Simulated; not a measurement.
# Strain and the band edges of SnO2

Wanted: volume and shear deformation potentials of SnO2, with elastic constants from the same runs. The cell was relaxed beforehand at this level; its volume lies 0.1 % over that of the starting entry.

Method: DFT PBEsol, scalar-relativistic, plane waves, PAW; PAW set soft_1.

### Step 1. The starting structure

The structure is orthorhombic, space group Pbcn (No. 60). Conventional cell: a = 4.742 Å, b = 5.750 Å, c = 5.248 Å, α = 90.00°, β = 90.00°, γ = 90.00°. Nearest to Sn lie 6 O at 2.04 to 2.11 Å. Nearest to O lie 3 Sn at 2.04 to 2.11 Å. Farther neighbours and most contacts between anions are not listed.

### Step 2. Tight relaxation

The runs that follow take small differences, which need a base closer to rest than an ordinary relaxation gives.

input.yaml

```yaml
crystal:
  lattice:
    - [4.7421412678, 0.0, 0.0]
    - [0.0, 5.7499845639, 0.0]
    - [0.0, 0.0, 5.2479602577]
  atoms:
    - { symbol: Sn, position: [0.5, 0.6663708852, 0.75] }
    - { symbol: Sn, position: [0.0, 0.8336291148, 0.25] }
    - { symbol: Sn, position: [0.5, 0.3336291148, 0.25] }
    - { symbol: Sn, position: [0.0, 0.1663708852, 0.75] }
    - { symbol: O, position: [0.7308760795, 0.6055669074, 0.0777490402] }
    - { symbol: O, position: [0.2308760795, 0.8944330926, 0.9222509598] }
    - { symbol: O, position: [0.7691239205, 0.8944330926, 0.5777490402] }
    - { symbol: O, position: [0.2691239205, 0.6055669074, 0.4222509598] }
    - { symbol: O, position: [0.7308760795, 0.3944330926, 0.5777490402] }
    - { symbol: O, position: [0.2308760795, 0.1055669074, 0.4222509598] }
    - { symbol: O, position: [0.7691239205, 0.1055669074, 0.0777490402] }
    - { symbol: O, position: [0.2691239205, 0.3944330926, 0.9222509598] }
kpoints:
  mp_grid: { grid: [6, 4, 4] }
hamiltonian:
  xc: pbesol
  pseudopotentials: { kind: paw, paw: { folder: soft_1 }, xc_functional: pbe }
scf:
  occupations: { method: fixed }
output:
  forces: true
  stress: true
  eigenvalues: true
basis:
  ecutwfc: 600.0
relax:
  adjacent_minimum: "off"
  f_tol: 0.001
  max_steps: 60
  cell: { stress_tol: 0.01 }
```

The run is started by

```
$ dft run input.yaml --threads 4 --pin off --max-ram 16384MiB --backend cpu --events-out ev --progress --plain --runs-dir out
```

Numbers of over 12 decimals in the logs are rounded to 6 here.

Log:

```text
Engine: dft, aarch64-unknown-linux-gnu
Pseudopotentials: kind: paw
Pseudopotential: Sn, paw, valence charge 14, recommended cutoff 420 eV (normal), soft_1/Sn.paw
Pseudopotential: O, paw, valence charge 6, recommended cutoff 420 eV (normal), soft_1/O.paw
Functional definition: PBEsol
  exchange = pbesol_x
  correlation = pbesol_c
Crystal: 12 atoms, lattice volume = 143.097 Å³
[...]
- { symbol: O, position: [0.730864, 0.605568, 0.077719] }
    - { symbol: O, position: [0.230864, 0.894432, 0.922281] }
    - { symbol: O, position: [0.769136, 0.894432, 0.577719] }
    - { symbol: O, position: [0.269136, 0.605568, 0.422281] }
    - { symbol: O, position: [0.730864, 0.394432, 0.577719] }
    - { symbol: O, position: [0.230864, 0.105568, 0.422281] }
    - { symbol: O, position: [0.769136, 0.105568, 0.077719] }
    - { symbol: O, position: [0.269136, 0.394432, 0.922281] }
[key lines of the parts left out:]
SCF converged after 5 iterations
Free energy (F): -28286.332964 eV
Fermi energy:    9.116999 eV
P = ⅓ Tr σ = -0.0032 GPa (-0.032 kbar)
```

Wall time 36 s (4 threads of Arm Neoverse V1, shared host); peak memory 1 GiB.

Little changed from the start: no atom moved by 0.005 Å and no cell edge by 0.1 %.

A gap read on the k-mesh alone can miss the band edges.

Numbers from this step:

* free energy: -28286.3330 eV
* pressure: -0.003230 GPa
* energy per atom: -2357.1944 eV
* volume per atom: 11.92 Å³/atom
* VBM k: 0, 0, 0
* CBM k: 0, 0, 0
* gap on the ground-state mesh: 1.264 eV
* direct gap on the ground-state mesh: 1.264 eV

### Step 3. Curvature at the band edges

The curvature is taken from levels at small steps around each extremum, in 13 directions and at two step lengths.

input.yaml

```yaml
crystal:
  lattice:
    - [4.7425310751, 0.0, 0.0]
    - [0.0, 5.7500139114, 0.0]
    - [0.0, 0.0, 5.2474475284]
  atoms:
    - { symbol: Sn, position: [0.5, 0.6664279373, 0.75] }
    - { symbol: Sn, position: [0.0, 0.8335720627, 0.25] }
    - { symbol: Sn, position: [0.5, 0.3335720627, 0.25] }
    - { symbol: Sn, position: [0.0, 0.1664279373, 0.75] }
    - { symbol: O, position: [0.7308642067, 0.6055684364, 0.0777189199] }
    - { symbol: O, position: [0.2308642067, 0.8944315636, 0.9222810801] }
    - { symbol: O, position: [0.7691357933, 0.8944315636, 0.5777189199] }
    - { symbol: O, position: [0.2691357933, 0.6055684364, 0.4222810801] }
    - { symbol: O, position: [0.7308642067, 0.3944315636, 0.5777189199] }
    - { symbol: O, position: [0.2308642067, 0.1055684364, 0.4222810801] }
    - { symbol: O, position: [0.7691357933, 0.1055684364, 0.0777189199] }
    - { symbol: O, position: [0.2691357933, 0.3944315636, 0.9222810801] }
kpoints:
  mp_grid: { grid: [6, 4, 4] }
hamiltonian:
  xc: pbesol
  pseudopotentials: { kind: paw, paw: { folder: soft_1 }, xc_functional: pbe }
scf:
  occupations: { method: gaussian, width: 0.01 }
  n_extra_bands: 18
output:
  eigenvalues: true
  eigenstates:
    kpoints:
      - [0.0, 0.0, 0.0]
      - [0.006038378, 0.0, 0.0]
      - [0.0, 0.007321145, 0.0]
      - [0.0, 0.0, 0.006681258]
      - [0.004269778, 0.005176831, 0.0]
      - [0.004269778, -0.005176831, 0.0]
      - [0.004269778, 0.0, 0.004724363]
      - [0.004269778, 0.0, -0.004724363]
      [... 151 more points cut here ...]
basis:
  ecutwfc: 600.0
checkpoint:
  read: start.run
  write: ck
  compress: false
  write_wavefunctions: false
  write_every: 100000
```

Log:

```text
Warning: checkpoint.read: basis.xc_grid differs: saved 2, current 1 (points along each axis for each point of the dense box; where the key is left out runs that use forces, runs that use the stress, dielectric runs by a finite field, finite-displacement phonons, runs of phonons.displacement_patterns under a GGA or a meta-GGA, phonons by method: dfpt, dielectric runs by the response, runs on support functions, runs on [...]
[...]
--- Band table (eV; the first three rows and the last of 36) ---
  k-point 0: bands = [... 48 lower, 8.5420, 8.9601, 9.0082, 9.1170, 10.3810, 15.1922, 15.2551, 15.7888, ... 14 higher]
  k-point 1: bands = [... 48 lower, 8.5529, 8.9557, 8.9866, 9.0110, 11.6481, 14.8171, 15.1712, 15.6445, ... 14 higher]
  k-point 2: bands = [... 48 lower, 8.8873, 8.8873, 8.9520, 8.9520, 13.4684, 13.4684, 15.2004, 15.2004, ... 14 higher]
  k-point 35: bands = [... 48 lower, 8.7632, 8.7632, 8.7632, 8.7632, 14.4468, 14.4468, 14.4468, 14.4468, ... 14 higher]
[key lines of the parts left out:]
SCF converged after 2 iterations
Free energy (F): -28286.332992 eV
Fermi energy:    9.748987 eV
```

It took 38 s on 4 threads; peak memory 1.6 GiB.

Numbers from this step:

```yaml
gap: 1.254 eV
least_direct_gap_at_the_extrema: 1.264 eV
```

Principal masses from central differences at 0.008 and 0.03 1/Å; none where several bands meet, where no mass tensor could be fitted or where the gap at the point is too small for a parabola. Band extrema:

| band | point | k1 | k2 | k3 | valleys in the zone | degeneracy | E - E_VBM (eV) | direct gap there (eV) | m1 (m_e) | m2 (m_e) | m3 (m_e) | DOS mass of one valley (m_e) | conductivity mass (m_e) | non-parabolicity (1/eV) |
| --- | --- | --- | --- | --- | --- | --- | --- | --- | --- | --- | --- | --- | --- | --- |
| conduction | Γ | 0 | 0 | 0 | 1 | 1 | 1.254 | 1.264 | 0.172 | 0.173 | 0.174 | 0.173 | 0.173 | - |
| valence | Γ-X 0.78 | 0.3891 | 0 | 0 | 2 | 1 | 0 | 3.656 | 1.32 | 1.83 | 15.9 | 3.37 | 2.2 | - |
| valence | Γ | 0 | 0 | 0 | 1 | 1 | -0.0096 | 1.264 | 0.936 | 1.25 | 6.69 | 1.99 | 1.49 | - |

The refined gap is 1.254 eV, 10 meV under the value on the ground-state mesh, which misses an extremum.

### Step 4. Strained cell: uniform, +0.5 %

Uniform scaling of the cell gives the volume potentials and the stiffness against it.

The cell differs from the one that the last finished run ended in (a 4.743 → 4.766 Å, b 5.750 → 5.779 Å, c 5.247 → 5.274 Å).

input.yaml

```yaml
crystal:
  lattice:
    - [4.7662437305, 0.0, 0.0]
    - [0.0, 5.778763981, 0.0]
    - [0.0, 0.0, 5.273684766]
  atoms:
    - { symbol: Sn, position: [0.5, 0.6664279373, 0.75] }
    - { symbol: Sn, position: [0.0, 0.8335720627, 0.25] }
    - { symbol: Sn, position: [0.5, 0.3335720627, 0.25] }
    - { symbol: Sn, position: [0.0, 0.1664279373, 0.75] }
    - { symbol: O, position: [0.7308642067, 0.6055684364, 0.0777189199] }
    - { symbol: O, position: [0.2308642067, 0.8944315636, 0.9222810801] }
    - { symbol: O, position: [0.7691357933, 0.8944315636, 0.5777189199] }
    - { symbol: O, position: [0.2691357933, 0.6055684364, 0.4222810801] }
    - { symbol: O, position: [0.7308642067, 0.3944315636, 0.5777189199] }
    - { symbol: O, position: [0.2308642067, 0.1055684364, 0.4222810801] }
    - { symbol: O, position: [0.7691357933, 0.1055684364, 0.0777189199] }
    - { symbol: O, position: [0.2691357933, 0.3944315636, 0.9222810801] }
kpoints:
  mp_grid: { grid: [4, 4, 4] }
hamiltonian:
  xc: pbesol
  pseudopotentials: { kind: paw, paw: { folder: soft_1 }, xc_functional: pbe }
scf:
  occupations: { method: gaussian, width: 0.01 }
  n_extra_bands: 11
output:
  forces: true
  stress: true
  eigenvalues: true
  eigenstates: { kpoints: [[0.0, 0.0, 0.0], [-0.389132724, 0.0, 0.0]] }
  write_potential: true
  volumetric_format: npy
basis:
  ecutwfc: 600.0
relax:
  adjacent_minimum: "off"
  f_tol: 0.002
  max_steps: 30
```

Log:

```text
[...]
- { symbol: O, position: [0.729750, 0.606890, 0.078230] }
    - { symbol: O, position: [0.229750, 0.893110, 0.921770] }
    - { symbol: O, position: [0.770250, 0.893110, 0.578230] }
    - { symbol: O, position: [0.270250, 0.606890, 0.421770] }
    - { symbol: O, position: [0.729750, 0.393110, 0.578230] }
    - { symbol: O, position: [0.229750, 0.106890, 0.421770] }
    - { symbol: O, position: [0.770250, 0.106890, 0.078230] }
    - { symbol: O, position: [0.270250, 0.393110, 0.921770] }
[key lines of the parts left out:]
SCF converged after 4 iterations
Free energy (F): -28286.313427 eV
Fermi energy:    9.443955 eV
P = ⅓ Tr σ = -2.6662 GPa (-26.662 kbar)
```

The job ended after 35 s (4 threads; peak memory 0.94 GiB).

Step by step:

| step | energy less that of the first step (eV) | largest force component (eV/Å) |
| --- | --- | --- |
| 1 | 0.0000 | 0.0424 |
| 2 | -0.0017 | 0.0246 |
| 3 | -0.0018 | 0.0075 |
| 4 | -0.0018 | 0.0037 |
| 5 | -0.0018 | 0.0001 |

Forces are held to the 8 operations that the run works with; a distortion that breaks them can't arise in this run.

The relaxed structure:

```xyz
12
Lattice="4.7662 0.0000 0.0000 0.0000 5.7788 0.0000 0.0000 0.0000 5.2737" Properties=species:S:1:pos:R:3 pbc="T T T"
Sn    2.3831    3.8455    3.9553
Sn    0.0000    4.8227    1.3184
Sn    2.3831    1.9333    1.3184
Sn    0.0000    0.9561    3.9553
O     3.4782    3.5071    0.4126
O     1.0950    5.1611    4.8611
O     3.6712    5.1611    3.0494
O     1.2881    3.5071    2.2243
O     3.4782    2.2717    3.0494
O     1.0950    0.6177    2.2243
O     3.6712    0.6177    0.4126
O     1.2881    2.2717    4.8611
```

From the run's Fermi level; bands 1 to 52 are filled. Levels at the listed points:

| k1 | k2 | k3 | band 50 (eV) | band 51 (eV) | band 52 (eV) | band 53 (eV) | band 54 (eV) | band 55 (eV) |
| --- | --- | --- | --- | --- | --- | --- | --- | --- |
| 0 | 0 | 0 | -0.6891 | -0.6616 | -0.5573 | 0.5573 | 5.359 | 5.454 |
| -0.3891 | 0 | 0 | -0.7305 | -0.6719 | -0.5351 | 2.975 | 4.307 | 4.439 |

The pressure is -2.67 GPa.

### Step 5. Strained cell: uniform, -0.5 %

The opposite sign, so that central differences cancel the even orders.

The cell differs from the one that the last finished run ended in (a 4.766 → 4.719 Å, b 5.779 → 5.721 Å, c 5.274 → 5.221 Å).

Edit input.yaml of step 4 so:

```diff
@@ -2,5 +2,5 @@
   lattice:
-    - [4.7662437305, 0.0, 0.0]
-    - [0.0, 5.778763981, 0.0]
-    - [0.0, 0.0, 5.273684766]
+    - [4.7188184197, 0.0, 0.0]
+    - [0.0, 5.7212638419, 0.0]
+    - [0.0, 0.0, 5.2212102908]
   atoms:
```

Log:

```text
[...]
Crystal: 12 atoms, lattice volume = 140.960 Å³
Basis set: ecut = 600 eV, 4705 PW (Γ), exchange–correlation on 80×96×90 points (8 copies of the dense FFT grid, shifted against one another)
Bands: 63, of which v1, the nominal top of the filled ones, is band 52 counted from 1 (51 counted from 0)
Symmetry: 8 space group operations
[...]
- { symbol: O, position: [0.731996, 0.604189, 0.077146] }
    - { symbol: O, position: [0.231996, 0.895811, 0.922854] }
    - { symbol: O, position: [0.768004, 0.895811, 0.577146] }
    - { symbol: O, position: [0.268004, 0.604189, 0.422854] }
    - { symbol: O, position: [0.731996, 0.395811, 0.577146] }
    - { symbol: O, position: [0.231996, 0.104189, 0.422854] }
    - { symbol: O, position: [0.768004, 0.104189, 0.077146] }
    - { symbol: O, position: [0.268004, 0.395811, 0.922854] }
[key lines of the parts left out:]
SCF converged after 5 iterations
Free energy (F): -28286.313148 eV
Fermi energy:    10.060455 eV
P = ⅓ Tr σ = 2.8316 GPa (28.316 kbar)
```

Run time: 37 s. Hardware: 4 threads; peak memory 0.94 GiB; 2.4 min of CPU time.

The steps of the relaxation:

| step | energy less that of the first step (eV) | largest force component (eV/Å) |
| --- | --- | --- |
| 1 | 0.0000 | 0.0443 |
| 2 | -0.0018 | 0.0239 |
| 3 | -0.0019 | 0.0069 |
| 4 | -0.0019 | 0.0075 |
| 5 | -0.0019 | 0.0001 |

Forces are held to the 8 operations that the run works with; a distortion that breaks them can't arise in this run.

Final coordinates:

```
Sn O
1.0
     4.71882    0.00000    0.00000
     0.00000    5.72126    0.00000
     0.00000    0.00000    5.22121
Sn O
4 8
Direct
  0.50000 0.66741 0.75000
  0.00000 0.83259 0.25000
  0.50000 0.33259 0.25000
  0.00000 0.16741 0.75000
  0.73200 0.60419 0.07715
  0.23200 0.89581 0.92285
  0.76800 0.89581 0.57715
  0.26800 0.60419 0.42285
  0.73200 0.39581 0.57715
  0.23200 0.10419 0.42285
  0.76800 0.10419 0.07715
  0.26800 0.39581 0.92285
```

From the run's Fermi level; bands 1 to 52 are filled. Levels at the listed points:

| k1 | k2 | k3 | band 50 (eV) | band 51 (eV) | band 52 (eV) | band 53 (eV) | band 54 (eV) | band 55 (eV) |
| --- | --- | --- | --- | --- | --- | --- | --- | --- |
| 0 | 0 | 0 | -0.8903 | -0.8201 | -0.7075 | 0.7075 | 5.527 | 5.558 |
| -0.3891 | 0 | 0 | -0.891 | -0.8443 | -0.7115 | 3.092 | 4.435 | 4.539 |

The pressure is 2.83 GPa.

### Step 6. Strained cell: along x, +0.5 %

A stretch along x gives the potentials and stresses for that axis.

The cell differs from the one that the last finished run ended in (a 4.719 → 4.766 Å, b 5.721 → 5.750 Å, c 5.221 → 5.247 Å).

Edit input.yaml of step 5 so:

```diff
@@ -2,5 +2,5 @@
   lattice:
-    - [4.7188184197, 0.0, 0.0]
-    - [0.0, 5.7212638419, 0.0]
-    - [0.0, 0.0, 5.2212102908]
+    - [4.7662437305, 0.0, 0.0]
+    - [0.0, 5.7500139114, 0.0]
+    - [0.0, 0.0, 5.2474475284]
   atoms:
```

Log:

```text
[...]
Crystal: 12 atoms, lattice volume = 143.811 Å³
Basis set: ecut = 600 eV, 4841 PW (Γ), exchange–correlation on 80×96×90 points (8 copies of the dense FFT grid, shifted against one another)
Bands: 63, of which v1, the nominal top of the filled ones, is band 52 counted from 1 (51 counted from 0)
Symmetry: 8 space group operations
[...]
- { symbol: O, position: [0.730286, 0.605703, 0.077804] }
    - { symbol: O, position: [0.230286, 0.894297, 0.922196] }
    - { symbol: O, position: [0.769714, 0.894297, 0.577804] }
    - { symbol: O, position: [0.269714, 0.605703, 0.422196] }
    - { symbol: O, position: [0.730286, 0.394297, 0.577804] }
    - { symbol: O, position: [0.230286, 0.105703, 0.422196] }
    - { symbol: O, position: [0.769714, 0.105703, 0.077804] }
    - { symbol: O, position: [0.269714, 0.394297, 0.922196] }
[key lines of the parts left out:]
SCF converged after 5 iterations
Free energy (F): -28286.328856 eV
Fermi energy:    9.649259 eV
P = ⅓ Tr σ = -0.9250 GPa (-9.250 kbar)
```

Wall time 37 s (4 threads); peak memory 0.95 GiB; 2.4 min of CPU time.

Hardly anything moved in the relaxation; the energy changed by under 0.2 meV an atom.

From the run's Fermi level; bands 1 to 52 are filled. Levels at the listed points:

| k1 | k2 | k3 | band 50 (eV) | band 51 (eV) | band 52 (eV) | band 53 (eV) | band 54 (eV) | band 55 (eV) |
| --- | --- | --- | --- | --- | --- | --- | --- | --- |
| 0 | 0 | 0 | -0.7505 | -0.7306 | -0.6048 | 0.6048 | 5.399 | 5.481 |
| -0.3891 | 0 | 0 | -0.7877 | -0.7292 | -0.599 | 3.009 | 4.335 | 4.474 |

### Step 7. Strained cell: along x, -0.5 %

The same strain reversed: the difference of the two runs gives the linear term.

The cell differs from the one that the last finished run ended in (a 4.766 → 4.719 Å).

Edit input.yaml of step 6 so:

```diff
@@ -2,3 +2,3 @@
   lattice:
-    - [4.7662437305, 0.0, 0.0]
+    - [4.7188184197, 0.0, 0.0]
     - [0.0, 5.7500139114, 0.0]
```

Log:

```text
[...]
Crystal: 12 atoms, lattice volume = 142.380 Å³
Basis set: ecut = 600 eV, 4769 PW (Γ), exchange–correlation on 80×96×90 points (8 copies of the dense FFT grid, shifted against one another)
Bands: 63, of which v1, the nominal top of the filled ones, is band 52 counted from 1 (51 counted from 0)
Symmetry: 8 space group operations
[...]
- { symbol: O, position: [0.731427, 0.605468, 0.077652] }
    - { symbol: O, position: [0.231427, 0.894532, 0.922348] }
    - { symbol: O, position: [0.768573, 0.894532, 0.577652] }
    - { symbol: O, position: [0.268573, 0.605468, 0.422348] }
    - { symbol: O, position: [0.731427, 0.394532, 0.577652] }
    - { symbol: O, position: [0.231427, 0.105468, 0.422348] }
    - { symbol: O, position: [0.768573, 0.105468, 0.077652] }
    - { symbol: O, position: [0.268573, 0.394532, 0.922348] }
[key lines of the parts left out:]
SCF converged after 2 iterations
Free energy (F): -28286.328886 eV
Fermi energy:    9.849941 eV
P = ⅓ Tr σ = 0.9261 GPa (9.261 kbar)
```

Wall time 41 s (4 threads); peak memory 0.95 GiB; 2.7 min of CPU time.

Hardly anything moved in the relaxation; the energy changed by under 0.2 meV an atom.

From the run's Fermi level; bands 1 to 52 are filled. Levels at the listed points:

| k1 | k2 | k3 | band 50 (eV) | band 51 (eV) | band 52 (eV) | band 53 (eV) | band 54 (eV) | band 55 (eV) |
| --- | --- | --- | --- | --- | --- | --- | --- | --- |
| 0 | 0 | 0 | -0.8271 | -0.7505 | -0.659 | 0.659 | 5.488 | 5.531 |
| -0.3891 | 0 | 0 | -0.8325 | -0.785 | -0.6452 | 3.058 | 4.405 | 4.506 |

### Step 8. Strained cell: along y, +0.5 %

A stretch along y gives the potentials and stresses for that axis.

The cell differs from the one that the last finished run ended in (a 4.719 → 4.743 Å, b 5.750 → 5.779 Å).

Edit input.yaml of step 7 so:

```diff
@@ -2,4 +2,4 @@
   lattice:
-    - [4.7188184197, 0.0, 0.0]
-    - [0.0, 5.7500139114, 0.0]
+    - [4.7425310751, 0.0, 0.0]
+    - [0.0, 5.778763981, 0.0]
     - [0.0, 0.0, 5.2474475284]
```

Log:

```text
[...]
Crystal: 12 atoms, lattice volume = 143.811 Å³
Basis set: ecut = 600 eV, 4841 PW (Γ), exchange–correlation on 80×96×90 points (8 copies of the dense FFT grid, shifted against one another)
Bands: 63, of which v1, the nominal top of the filled ones, is band 52 counted from 1 (51 counted from 0)
Symmetry: 8 space group operations
[...]
- { symbol: O, position: [0.730694, 0.606126, 0.078133] }
    - { symbol: O, position: [0.230694, 0.893874, 0.921867] }
    - { symbol: O, position: [0.769306, 0.893874, 0.578133] }
    - { symbol: O, position: [0.269306, 0.606126, 0.421867] }
    - { symbol: O, position: [0.730694, 0.393874, 0.578133] }
    - { symbol: O, position: [0.230694, 0.106126, 0.421867] }
    - { symbol: O, position: [0.769306, 0.106126, 0.078133] }
    - { symbol: O, position: [0.269306, 0.393874, 0.921867] }
[key lines of the parts left out:]
SCF converged after 5 iterations
Free energy (F): -28286.328673 eV
Fermi energy:    9.646914 eV
P = ⅓ Tr σ = -0.8832 GPa (-8.832 kbar)
```

Wall time 31 s (4 threads); peak memory 0.94 GiB; 2 min of CPU time.

From the run's Fermi level; bands 1 to 52 are filled. Levels at the listed points:

| k1 | k2 | k3 | band 50 (eV) | band 51 (eV) | band 52 (eV) | band 53 (eV) | band 54 (eV) | band 55 (eV) |
| --- | --- | --- | --- | --- | --- | --- | --- | --- |
| 0 | 0 | 0 | -0.771 | -0.7046 | -0.6094 | 0.6094 | 5.43 | 5.472 |
| -0.3891 | 0 | 0 | -0.7896 | -0.731 | -0.5974 | 3.016 | 4.355 | 4.474 |

[end of part 1 of 2]

[Launcher and loader lines and one remark on files are left out of these logs.]

[Logs are printed without paths, hosts, clocks, repeated set-up lines and the standing remarks that a program may print on its own settings, such as how far it seeks lower states.]

[Hosts, paths, dates, database ids (printed as entryN), source tags and the programs' standing remarks are cut or masked in the printed files.]
